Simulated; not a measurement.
# GdPd3: which magnetic order is lowest

Wanted: the moments of GdPd3 and the energy of each order that was tried.

Program: an electronic-structure code. Level of theory: PBEsol with U = 6 eV on Gd f; plane-wave spin-polarised DFT, collinear, default PAW files, self-consistent single point. Results are calculated unless marked as measured.

The database entry behind the starting cell differs from later determinations by our own check (about 0.3 % short), so it need not match the best structure at ambient conditions.

### Step 1. Set-up

The structure is cubic, space group Pm-3m (No. 221). Conventional cell: a = 4.080 Å, b = 4.080 Å, c = 4.080 Å, α = 90.00°, β = 90.00°, γ = 90.00°. Gd has 12 Pd at 2.88 Å nearest. Nearest to Pd lie 4 Gd at 2.88 Å and 8 Pd at 2.88 Å. Farther neighbours are not listed.

Structure file:

```cif
data_structure
_symmetry_space_group_name_H-M 'Pm-3m'
_symmetry_Int_Tables_number 221
_cell_length_a 4.0800
_cell_length_b 4.0800
_cell_length_c 4.0800
_cell_angle_alpha 90.000
_cell_angle_beta 90.000
_cell_angle_gamma 90.000
_cell_volume 67.92
loop_
_atom_site_label
_atom_site_type_symbol
_atom_site_symmetry_multiplicity
_atom_site_Wyckoff_symbol
_atom_site_fract_x
_atom_site_fract_y
_atom_site_fract_z
_atom_site_occupancy
Gd1 Gd 1 a 0.00000 0.00000 0.00000 1
Pd1 Pd 3 c 0.00000 0.50000 0.50000 1
```

### Step 2. Order 1, typed as ferro +

The first start has every moment pointing the same way.

File input.yaml:

```yaml
crystal:
  lattice:
    - [4.08, 0.0, 0.0]
    - [0.0, 4.08, 0.0]
    - [0.0, 0.0, 4.08]
  atoms:
    - { symbol: Gd, position: [0.0, 0.0, 0.0], spin: 7.0 }
    - { symbol: Pd, position: [0.0, 0.5, 0.5] }
    - { symbol: Pd, position: [0.5, 0.0, 0.5] }
    - { symbol: Pd, position: [0.5, 0.5, 0.0] }
magnetization:
  spin_polarized: true
kpoints:
  mp_grid: { grid: [10, 10, 10] }
hamiltonian:
  xc: pbesol
  hubbard: { sites: [{ species: Gd, l: f, u_eff: 6.0 }] }
scf:
  occupations: { method: fermi_dirac, width: 0.05 }
  lower_state_search: "off"
checkpoint:
  write: ground.run
  compress: false
  write_wavefunctions: false
  write_every: 100000
output:
  write_density: true
  write_potential: true
  elf: true
  volumetric_format: npy
```

Started as:

```
dft run input.yaml --threads 4 --pin off --max-ram 8192MiB --backend cpu --events-out ev --progress --plain --runs-dir out
```

Numbers of over 12 decimals in the logs are rounded to 6 here.

Log:

```text
Gd: projections on atomic orbitals take those of the free atom [Kr 4d10] 4f7 5s2 5p6 5d1 6s2, of charge +0.00 (hamiltonian.pseudopotentials.projection_atoms); the dataset's partial waves leave at most 2.5e-4 of an orbital's norm unspanned inside its sphere
Pd: projections on atomic orbitals take those of the free atom [Ar 3d10] 4s2 4p6 4d10, of charge +0.00 (hamiltonian.pseudopotentials.projection_atoms); the dataset's partial waves leave at most 1.0e-5 of an orbital's norm unspanned inside its sphere
Engine: dft, aarch64-unknown-linux-gnu
Pseudopotentials: kind: paw
Pseudopotential: Gd, paw, valence charge 18, recommended cutoff 420 eV (normal), Gd.paw
Pseudopotential: Pd, paw, valence charge 18, recommended cutoff 420 eV (normal), Pd.paw
Functional definition: PBEsol
  exchange = pbesol_x
  correlation = pbesol_c
Crystal: 4 atoms, lattice volume = 67.917 Å³
Basis set: ecut = 420 eV, 1357 PW (Γ)
Bands: 48, of which v1, the nominal top of the filled ones, is band 36 counted from 1 (35 counted from 0)
Symmetry: 48 space group operations
Space group: Pm-3m (ITA 221), of the structure as read, at distance tolerance 4.1e-5 Å
Magnetic group: BNS 221.92 (UNI 1594), of the structure as read, at distance tolerance 4.1e-5 Å
k-points: 56 of 1000
Non-local potential: Gd, projectors of the file, l = 0: 3, l = 1: 2, l = 2: 2, l = 3: 3
Non-local potential: Pd, projectors of the file, l = 0: 2, l = 1: 2, l = 2: 2, l = 3: 1
PAW form: soft (Blöchl's): semilocal exchange-correlation on the pseudo side does not see the compensation charge
PAW frozen core: Gd, regenerated for the run's functional, and the local potential with it (the file was generated under x = pbe(κ = 0.804, μ = 0.219515), c = pbe(β = 0.066725))
PAW frozen core: Pd, regenerated for the run's functional, and the local potential with it (the file was generated under x = pbe(κ = 0.804, μ = 0.219515), c = pbe(β = 0.066725))
PAW one-centre angular grid: Gd, 590 points (default); XC on 64 Gauss nodes
PAW one-centre angular grid: Pd, 590 points (default); XC on 64 Gauss nodes
Initial density: superposition of atomic densities (chi_scale 0.1, normalization cell, long waves kept (reshape's long-wave potential 0.00 eV rms))
Starting moments: Σ|m| = 7 μB on 1 of 4 sites
Initial wavefunctions: pseudopotential atomic-orbital guess
Functional: x = pbesol(κ = 0.804, μ = 0.123457), c = pbesol(β = 0.046)
SCF iter   1: F=—  HF=-29973.644287 eV  |F-HF|=—  |Δ(HF+E_count)|=         —  Δρ=5.74e-1 (↑3.07e-1 ↓5.74e-1)  dr2=7.68e2  dr2_m=1.94e1  M=1.363 μB ∫|m|=1.672 μB  β_m=0.30  ethr=3.10e-3  ⟨swp⟩=6.4  Hψ=18834  notcnv=0
preconditioner: auto → Kerker (q_TF=auto, 2.755 Å⁻¹)  [metal: Δε(μ)=0.015 eV  Ē_g=9.412 eV  σ=0.050 eV  W_gap=0.07  n_scr=26 (ndim 8)  ℏωp=30.6 eV  f_vac=0.000  D(μ)=6.17/eV (n_scr^D=80)]
spin=Collinear: Kerker preconditioning applied to the charge; magnetization (m = ρ↑ − ρ↓) channel mixes plain (no charge-response kernel on spin).
SCF iter   2: F=—  HF=-30035.572188 eV  |F-HF|=—  |Δ(HF+E_count)|=    6.19e1  Δρ=6.06e-1 (↑6.06e-1 ↓3.44e-1)  dr2=6.05e2  dr2_m=1.26e1  M=0.760 μB ∫|m|=0.802 μB  β_m=0.30  ethr=3.10e-3  ⟨swp⟩=9.8  Hψ=19237  notcnv=0  defer=350
SCF iter   3: F=—  HF=-29947.390545 eV  |F-HF|=—  |Δ(HF+E_count)|=    8.82e1  Δρ=3.09e-1 (↑1.43e-1 ↓3.09e-1)  dr2=1.66e1  dr2_m=3.15e1  M=6.344 μB ∫|m|=6.584 μB  β_m=1.00  ethr=3.10e-3  ⟨swp⟩=5.1  Hψ=14990  notcnv=1  defer=295
SCF iter   4: F=—  HF=-29940.794484 eV  |F-HF|=—  |Δ(HF+E_count)|=    6.60e0  Δρ=7.00e-2 (↑5.74e-2 ↓7.00e-2)  dr2=5.47e-1  dr2_m=2.39e0  M=7.113 μB ∫|m|=7.289 μB  β_m=1.00  ethr=3.10e-3  ⟨swp⟩=4.7  Hψ=13259  notcnv=0  defer=300
SCF iter   5: F=—  HF=-29943.904327 eV  |F-HF|=—  |Δ(HF+E_count)|=    3.11e0  Δρ=1.26e-2 (↑1.26e-2 ↓7.45e-3)  dr2=1.16e-1  dr2_m=2.93e-2  M=7.124 μB ∫|m|=7.281 μB  β_m=0.30  ethr=7.60e-4  ⟨swp⟩=2.8  Hψ=9733  notcnv=0  defer=305
Mixer restart at iter 5: flushing history
spin-set hold released at iteration 5 (site moments contracting): the magnetisation degrees of freedom join the quasi-Newton model from the next iteration; the mixer history was flushed
SCF iter   6: F=—  HF=-29947.685374 eV  |F-HF|=—  |Δ(HF+E_count)|=    3.78e0  Δρ=5.25e-3 (↑5.25e-3 ↓4.73e-3)  dr2=4.05e-2  dr2_m=4.71e-3  M=7.119 μB ∫|m|=7.294 μB  β_m=0.62  ethr=1.61e-4  ⟨swp⟩=3.5  Hψ=10807  notcnv=0  defer=305
SCF iter   7: F=—  HF=-29951.097984 eV  |F-HF|=—  |Δ(HF+E_count)|=    3.41e0  Δρ=3.69e-3 (↑1.98e-3 ↓3.69e-3)  dr2=1.74e-2  dr2_m=1.03e-3  M=7.099 μB ∫|m|=7.282 μB  β_m=0.55  ethr=5.63e-5  ⟨swp⟩=3.6  Hψ=11351  notcnv=0  defer=305
SCF iter   8: F=—  HF=-29951.088334 eV  |F-HF|=—  |Δ(HF+E_count)|=   9.65e-3  Δρ=1.68e-3 (↑1.50e-3 ↓1.68e-3)  dr2=8.67e-4  dr2_m=1.42e-3  M=7.099 μB ∫|m|=7.276 μB  β_m=0.65  ethr=2.41e-5  ⟨swp⟩=2.7  Hψ=9931  notcnv=0  defer=303
SCF iter   9: F=—  HF=-29951.088858 eV  |F-HF|=—  |Δ(HF+E_count)|=   5.24e-4  Δρ=7.25e-4 (↑5.70e-4 ↓7.25e-4)  dr2=3.89e-4  dr2_m=1.97e-4  M=7.099 μB ∫|m|=7.276 μB  β_m=0.82  ethr=1.20e-6  ⟨swp⟩=2.3  Hψ=8291  notcnv=0  defer=303
SCF iter  10: F=—  HF=-29951.088967 eV  |F-HF|=—  |Δ(HF+E_count)|=   1.09e-4  Δρ=1.85e-4 (↑1.85e-4 ↓1.69e-4)  dr2=8.47e-5  dr2_m=3.08e-7  M=7.100 μB ∫|m|=7.275 μB  β_m=0.80  ethr=5.40e-7  ⟨swp⟩=2.0  Hψ=7639  notcnv=0  defer=303
SCF iter  11: F=—  HF=-29951.088952 eV  |F-HF|=—  |Δ(HF+E_count)|=   1.56e-5  Δρ=6.70e-5 (↑6.70e-5 ↓6.29e-5)  dr2=1.79e-5  dr2_m=2.28e-7  M=7.100 μB ∫|m|=7.275 μB  β_m=0.90  ethr=1.18e-7  ⟨swp⟩=2.4  Hψ=8345  notcnv=0  defer=303
SCF iter  12: F=—  HF=-29951.088948 eV  |F-HF|=—  |Δ(HF+E_count)|=   4.06e-6  Δρ=1.78e-5 (↑1.78e-5 ↓1.69e-5)  dr2=1.47e-6  dr2_m=2.30e-8  M=7.100 μB ∫|m|=7.275 μB  β_m=0.95  ethr=2.49e-8  ⟨swp⟩=2.4  Hψ=7066  notcnv=0  defer=303
SCF iter  13: F=-29951.088947 eV  HF=-29951.088947 eV  |F-HF|=3.49e-8  |Δ(HF+E_count)|=   3.73e-7  Δρ=3.04e-6 (↑3.04e-6 ↓2.49e-6)  dr2=3.76e-8  dr2_m=1.04e-9  M=7.100 μB ∫|m|=7.275 μB  ethr=1.39e-10  ⟨swp⟩=10.2  Hψ=23261  notcnv=0
SCF 1 converged in 13 iterations: F = -29951.088947 eV  dr2 = 3.76e-8
  greatest PAW one-centre occupation: 0.999 electrons in one spin orbital (limit 2), on the Gd atom at site 0 (counted from 0), in its partial waves of l = 0
SCF converged after 13 iterations
Magnetization: 7.1002 μB (39.5501 up, 32.4499 down)
Absolute magnetization: 7.2748 μB (∫|ρ↑−ρ↓|, with the PAW one-centre terms)
Spin contamination: 0.0309 ħ² per cell (⟨S²⟩ above its minimum at these occupations)
Per-site moments (μB) at R_I (Å): [(7.024888, 1.190061), (-0.022319, 1.190061), (-0.022319, 1.190061), (-0.022319, 1.190061)]
Free energy (F): -29951.088947 eV
Harris-Foulkes:  -29951.088947 eV  (|F-HF|=3.49e-8)
Internal energy: -29951.078109 eV  (E = F + TS)
E sigma→0 (E₀):  -29951.083528 eV
Entropy (-TS):   -0.010838 eV (-2.709 meV/atom)
Fermi energy:    18.724592 eV
--- Per-component energies (eV) ---
  E_band       = -389.514863
  E_kinetic    = 1955.462231
  E_local      = -7174.209216  (includes V_loc(G=0)·N_el)
  E_nonlocal   = 946.468321
  E_hartree    = 2945.967137
  E_xc         = -738.842830
  E_vxc        = -891.364435  (∫ρ·V_xc dr)
  E_hubbard    = 0.134176  (on-site DFT+U / exact-exchange correction)
  E_vhub       = -20.853198  (the Hubbard potential's part of the band-sum identity)
  E_paw        = -17402.036120  (= ΣΔE_a)
  E_vpaw       = -1096.953461  (= ΣTr[D̂ρ^β])
  E_aug_tail   = 0.000553  (compensation charges beyond the density's cutoff)
  E_ewald      = -10485.591104
  E_core_change = 1.568743  (= ΣΔE_core)
  E_smearing   = -0.010838  (= −TS)
  E_closure    = -0.000000  (closes the sum)
  Σ components = -29951.088947   (vs F -29951.088947, Δ=0.00e0)
--- Band table (eV; the first three rows and the last of 112) ---
  k-point 0 ↑: bands = [... 32 lower, 16.3959, 17.7184, 17.7184, 18.2363, 18.6956, 18.6956, 18.6956, 22.2758, ... 8 higher]
  k-point 1 ↑: bands = [... 32 lower, 16.4417, 17.6591, 17.7295, 18.1728, 18.4964, 18.4964, 18.6958, 21.3679, ... 8 higher]
  k-point 2 ↑: bands = [... 32 lower, 16.5668, 17.4943, 17.7514, 17.9921, 18.0019, 18.0019, 18.6963, 20.1389, ... 8 higher]
  k-point 55 ↓: bands = [... 32 lower, 21.1828, 21.1828, 21.1828, 21.5846, 21.5846, 21.5846, 22.8921, 22.8921, ... 8 higher]
Occupation matrices written to <dir>
```

Elapsed: 19 s, on 4 threads of Arm Neoverse N1, shared host; peak memory 0.61 GiB.

Site moment by atom:

| atom | site moment (μB) |
| --- | --- |
| Gd1 | 7.02 |
| Pd2 | -0.02 |
| Pd3 | -0.02 |
| Pd4 | -0.02 |

The run ends ferromagnetic, with moments up to 7.02 μB.

Spin density in the ac plane at fractional y = 0.000, with atoms of Gd and Pd within 0.2 Å of it.

Ten even steps from '_' (0 e/Å³) to '@' (14 e/Å³), each cell a mean:
```
##==____________________::++
::..______________________::
____________________________
____________________________
____________________________
____________________________
____________________________
____________________________
____________________________
____________________________
____________________________
..__________________________
**--____________________..==
@@**..__________________::##
```
Columns run along a (4.1 Å), rows up along c (4.1 Å). Atoms in or near the plane, at fractional coordinates: Gd at (0.00, 0.00), Pd at (0.50, 0.50).

Valence density in the ac plane at fractional y = 0.000, with atoms of Gd and Pd within 0.2 Å of it. It is the smooth field of the valence electrons, not physical close to the nuclei.

Ten even steps from '_' (0 e/Å³) to '@' (14 e/Å³), each cell a mean:
```
%%**::__________________--**
==--..__________________::--
..__________________________
____________________________
__________..----::..________
__________--####++::________
________..==@@@@##--________
________..==%%@@##--________
__________..====--..________
____________....____________
____________________________
::::____________________..::
##++::__________________--**
@@##::________________..==%%
```
Columns run along a (4.1 Å), rows up along c (4.1 Å). Atoms in or near the plane, at fractional coordinates: Gd at (0.00, 0.00), Pd at (0.50, 0.50).

ELF in the ac plane at fractional y = 0.000, with atoms of Gd and Pd within 0.2 Å of it. It is the smooth field of the valence electrons, not physical close to the nuclei.

Ten even steps from '_' (0.10) to '@' (0.82), each cell a mean:
```
++%%@@**____....____::##@@%%
@@@@%%==____......__..++@@@@
%%##--____..::::....__..++##
::::____..::------::..__..::
______..--==++++++==::..____
__....::==++++==++++--....__
......::==++--::==++--::....
......::==++==--++++--::....
____....--++++++++==::..____
______..::--======--..______
##++::__....::::::..____==**
@@@@**::__........____--%%@@
##@@@@++____......__::##@@%%
..##@@##____....____::%%@@++
```
Columns run along a (4.1 Å), rows up along c (4.1 Å). Atoms in or near the plane, at fractional coordinates: Gd at (0.00, 0.00), Pd at (0.50, 0.50).

### Step 3. Order 2, typed as antiferro q=(0,1/2,1/2) +−

Wavevectors q are in fractions of the reciprocal vectors of the first cell as typed.

Opposed moments come next; the k mesh has the same density, so that energies compare.

This order needs a doubled cell of 8 atoms.

input.yaml, the sections that differ from step 2:

```yaml
crystal:
  lattice:
    - [4.08, 0.0, 0.0]
    - [0.0, 8.16, 0.0]
    - [0.0, 4.08, 4.08]
  atoms:
    - { symbol: Gd, position: [0.0, 0.0, 0.0], spin: 7.0 }
    - { symbol: Gd, position: [0.0, 0.5, 0.0], spin: -7.0 }
    - { symbol: Pd, position: [0.0, 0.0, 0.5] }
    - { symbol: Pd, position: [0.0, 0.5, 0.5] }
    - { symbol: Pd, position: [0.5, 0.75, 0.5] }
    - { symbol: Pd, position: [0.5, 0.25, 0.5] }
    - { symbol: Pd, position: [0.5, 0.25, 0.0] }
    - { symbol: Pd, position: [0.5, 0.75, 0.0] }
kpoints:
  mp_grid: { grid: [10, 5, 10] }
# magnetization, hamiltonian, scf, checkpoint: as in step 2
# output: removed
```

Log:

```text
[...]
Crystal: 8 atoms, lattice volume = 135.835 Å³
Basis set: ecut = 420 eV, 2665 PW (Γ)
Bands: 95, of which v1, the nominal top of the filled ones, is band 72 counted from 1 (71 counted from 0)
Symmetry: 16 space group operations
[...]
k-points: 72 of 500
[...]
Starting moments: Σ|m| = 14 μB on 2 of 8 sites
Starting magnetic order: antiferromagnet; a translation exchanges its spin sublattices: spin-degenerate at every k-point
[...]
SCF iter   1: F=—  HF=-59947.438025 eV  |F-HF|=—  |Δ(HF+E_count)|=         —  Δρ=4.62e-1 (↑4.62e-1 ↓4.62e-1)  dr2=1.54e3  dr2_m=3.90e1  M=0.000 μB ∫|m|=3.024 μB  β_m=0.30  ethr=3.10e-3  ⟨swp⟩=5.0  Hψ=22453  notcnv=0  defer=311
[...]
SCF iter  14: F=-59902.174329 eV  HF=-59902.174329 eV  |F-HF|=2.64e-8  |Δ(HF+E_count)|=   2.87e-7  Δρ=2.47e-6 (↑2.47e-6 ↓2.47e-6)  dr2=3.63e-8  dr2_m=7.57e-10  M=0.000 μB ∫|m|=14.365 μB  ethr=6.94e-11  ⟨swp⟩=12.1  Hψ=36623  notcnv=0
SCF 1 converged in 14 iterations: F = -59902.174329 eV  dr2 = 3.63e-8
[...]
SCF converged after 14 iterations
Magnetization: 0.0000 μB (72.0000 up, 72.0000 down)
Absolute magnetization: 14.3675 μB (∫|ρ↑−ρ↓|, with the PAW one-centre terms)
[...]
Per-site moments (μB) at R_I (Å): [(7.020562, 1.190061), (-7.020562, 1.190061), (-2.577498771799331e-16, 1.190061), (2.577498771799331e-16, 1.190061), (6.599044354225943e-17, 1.190061), (-6.599044354225942e-17, 1.190061), (-3.344471461132005e-17, 1.190061), (1.3396766849667597e-17, 1.190061)]
Free energy (F): -59902.174329 eV
[...]
Internal energy: -59902.147737 eV  (E = F + TS)
E sigma→0 (E₀):  -59902.161033 eV
Entropy (-TS):   -0.026593 eV (-3.324 meV/atom)
Fermi energy:    18.704995 eV
[...]
Occupation matrices written to <dir>
```

Elapsed: 58 s, on 4 threads; peak memory 1.6 GiB; 3.7 min of CPU time.

Site moment by atom:

| atom | site moment (μB) |
| --- | --- |
| Gd1 | 7.02 |
| Gd2 | -7.02 |
| Pd3 | 0.00 |
| Pd4 | 0.00 |
| Pd5 | 0.00 |
| Pd6 | 0.00 |
| Pd7 | 0.00 |
| Pd8 | 0.00 |

The run ends antiferromagnetic, with moments up to 7.02 μB, 0.446 meV an atom above the first run in free energy.

(Part 1 of 2 ends here.)

[Logs and program files are shortened in this print: banners, set-up blocks, solver, clock and traceback lines can be left out without a mark of their own.]

[Logs are printed without paths, hosts, clocks, repeated set-up lines and the standing remarks that a program may print on its own settings, such as how far it seeks lower states.]

[Hosts, paths, dates, database ids (printed as entryN), source tags and the programs' standing remarks are cut or masked in the printed files.]

[Where a cell is said to come from a database of computed structures, the database is the Materials Project.]
